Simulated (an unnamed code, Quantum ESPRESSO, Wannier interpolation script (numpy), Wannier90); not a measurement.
# Spin Hall response of TiAu, part 3 of 3

Wanted: a Wannier model of TiAu with spin–orbit coupling and its spin Hall conductivity.

Quantum ESPRESSO and Wannier90; PBE, plane waves, spinors with spin–orbit coupling; Wannier interpolation.

So far. Step 8 (Interpolation on dense meshes): The model follows the run's bands within 1.5 eV of the Fermi energy to 9.8 meV r.m.s. and 62 meV at worst, inside the 50 and 400 meV that were set as limits. Step 8 (Interpolation on dense meshes): On the meshes from coarse to fine the spin Hall component z:xy at 300 K reads 286, 289 and 288 (hbar/e) S/cm. The last step changes it by under 1 %, so at the Fermi energy the sum has settled for this model.

**9. Spin Hall conductivity by postw90**

Level of this step: PBE plane-wave DFT on spinors with spin-orbit coupling, PseudoDojo norm-conserving fully relativistic potentials; Wannier interpolation, rigid bands, intrinsic parts (Wannier90).

postw90 gives one component by its own formula, as a check of size and sign.

w.win

```
(the same file with)
berry = true
berry_task = shc
shc_method = qiao
berry_kmesh = 12 12 9
shc_alpha = 2
shc_beta = 3
shc_gamma = 1
kubo_adpt_smr = false
kubo_smr_fixed_en_width = 0.02
fermi_energy_min = 16.6058
fermi_energy_max = 18.6058
fermi_energy_step = 0.1
```

Started as:

```
$ OMP_NUM_THREADS=1 mpirun -n 4 postw90.x w > shc.out
```

Log:

```text
[excerpt: banners, tables of k-points and intermediate centres left out]
                                    SYSTEM
                                    ------
                              Lattice Vectors (Ang)
                    a_1     3.322262   0.000000   0.000000
                    a_2     0.000000   3.322262   0.000000
                    a_3     0.000000   0.000000   6.102922
                   Unit Cell Volume:      67.36055  (Ang^3)
                        Reciprocal-Space Vectors (Ang^-1)
                    b_1     1.891237   0.000000   0.000000
                    b_2     0.000000   1.891237   0.000000
                    b_3     0.000000   0.000000   1.029537
 *----------------------------------------------------------------------------*
 |   Site       Fractional Coordinate          Cartesian Coordinate (Ang)     |
 +----------------------------------------------------------------------------+
 | ti   1   0.00000   0.50000   0.86450   |    0.00000   1.66113   5.27597    |
 | ti   2   0.50000   0.00000   0.13550   |    1.66113   0.00000   0.82695    |
 | au   1   0.00000   0.50000   0.36034   |    0.00000   1.66113   2.19916    |
 | au   2   0.50000   0.00000   0.63966   |    1.66113   0.00000   3.90377    |
 *----------------------------------------------------------------------------*
 *-------------------------------- POSTW90 -----------------------------------*
 |  Number of Wannier Functions               :                72             |
 |  Number of electrons per state             :                 1             |
 |  Scissor shift applied to conduction bands :             0.000             |
 |  Number of valence bands                   :       not defined             |
 |  Fermi energy     :      21 steps from   16.606 to   18.606 eV             |
[... cut ...]
 +----------------------------------------------------------------------------+
 | Completeness relation is fully satisfied [Eq. (B1), PRB 56, 12847 (1997)]  |
 +----------------------------------------------------------------------------+
 |                  b_k Vectors (Ang^-1) and Weights (Ang^2)                  |
 |                  ----------------------------------------                  |
 |            No.         b_k(x)      b_k(y)      b_k(z)        w_b           |
 |            ---        --------------------------------     --------        |
 +----------------------------------------------------------------------------+
 |                           b_k Directions (Ang^-1)                          |
 |                           -----------------------                          |
 |            No.           x           y           z                         |
 |            ---        --------------------------------                     |
 +----------------------------------------------------------------------------+
 Reading restart information from file w.chk :
 written on   at 19:58:42 ... done
 Reading overlaps from w.mmn in get_AA_R
 Reading spin matrices from w.spn in get_SS_R : Created
 Reading spin matrices from w.spn in get_SHC_R : Created
 Reading overlaps from w.mmn in get_SHC_R
 Properties calculated in module  b e r r y
   * Spin Hall Conductivity
     Qiao's SHC (Phys.Rev.B 98.214402)
     Fermi energy scan
 Calculation started
   k-points       wall      diff
 Interpolation grid: 12 12 9
 Using fixed smearing
       fixed smearing width    0.020 eV
 Output data files related to Spin Hall conductivity:
   * w-shc-fermiscan.dat
 All done: postw90 exiting
```

T = 0 K, mesh [12, 12, 9]. Spin Hall conductivity, x:yz against shift of the Fermi energy, zero at the Fermi energy typed for the model:

```
shift of the Fermi energy (eV)  spin Hall conductivity, x:yz ((hbar/e) S/cm)
                        -1.000                                           357
                        -0.900                                           294
                        -0.800                                           258
                        -0.700                                          -702
                        -0.600                                         -66.8
                        -0.500                                         -72.1
                        -0.400                                          -0.4
                        -0.300                                          49.4
                        -0.200                                          10.6
                        -0.100                                           1.9
                         0.000                                          39.2
                         0.100                                          17.5
                         0.200                                           -28
                         0.300                                          38.7
                         0.400                                          47.5
                         0.500                                           108
                         0.600                                           686
                         0.700                                           355
                         0.800                                           103
                         0.900                                           570
                         1.000                                         -22.5
```

The scan is centred on the Fermi energy typed for the model. At zero temperature and on this coarse mesh it is a rough check: at zero shift it gives 39.2, and the dense sum at 300 K gave 67 for this component.

**10. A check by hand**

The volume an atom is 16.84 Å³, and its cube root, d = 2.56 Å, serves as a length scale. One conductance quantum over that length gives (e²/h)/d = 3.874×10⁻⁵ S / 2.56×10⁻⁸ cm = 1513 S/cm. The computed 288 (ħ/e) × S/cm is 0.19 of that. For a sample with a resistivity of 50 μΩ cm (σ = 2×10⁴ S/cm, a value assumed for the example) the spin Hall angle, θ = (2e/ħ) σ_s/σ, would be 2 × 288/20000 = 2.9 %; authors who leave out the factor 2 quote half of that.

**11. What came out**

- spin Hall conductivity z:xy (spin:current,field) at 300 K: 288 (hbar/e) S/cm
- orbital Hall conductivity z:xy at 300 K, atom-centred L of d and f shells and p of p-block atoms: 2580 (hbar/e) S/cm
- Wannier functions: 72, miss along the path 9.8 meV r.m.s. near the Fermi energy

In words: The spin Hall conductivity z:xy is 288 (hbar/e) S/cm. Within ±1.0 eV this spin Hall component is largest in size, about 536, with the Fermi energy shifted by 0.85 eV; away from zero shift the mesh wasn't checked. Along the transition series the intrinsic spin Hall conductivity tends to be negative up to about seven s and d electrons an atom and positive beyond, following the sign of L·S. This crystal has 7.5, near the change of sign. Only the intrinsic part is computed; wherever there are carriers, scattering adds side-jump and skew parts of either sign. The cell comes from a database of computed structures and need not be a phase that has been made.

[Logs and program files are shortened in this print: banners, set-up blocks, solver, clock and traceback lines can be left out without a mark of their own.]

[Logs are printed without paths, hosts, clocks, repeated set-up lines and the standing remarks that a program may print on its own settings, such as how far it seeks lower states.]

[Hosts, paths, dates, database ids (printed as entryN), source tags and the programs' standing remarks are cut or masked in the printed files.]

[Where a cell is said to come from a database of computed structures, the database is the Materials Project.]

[Lattice constants of own cells that a recipe calls measured were typed without a cited source.]

[This study's Quantum ESPRESSO runs used version 7.5.]
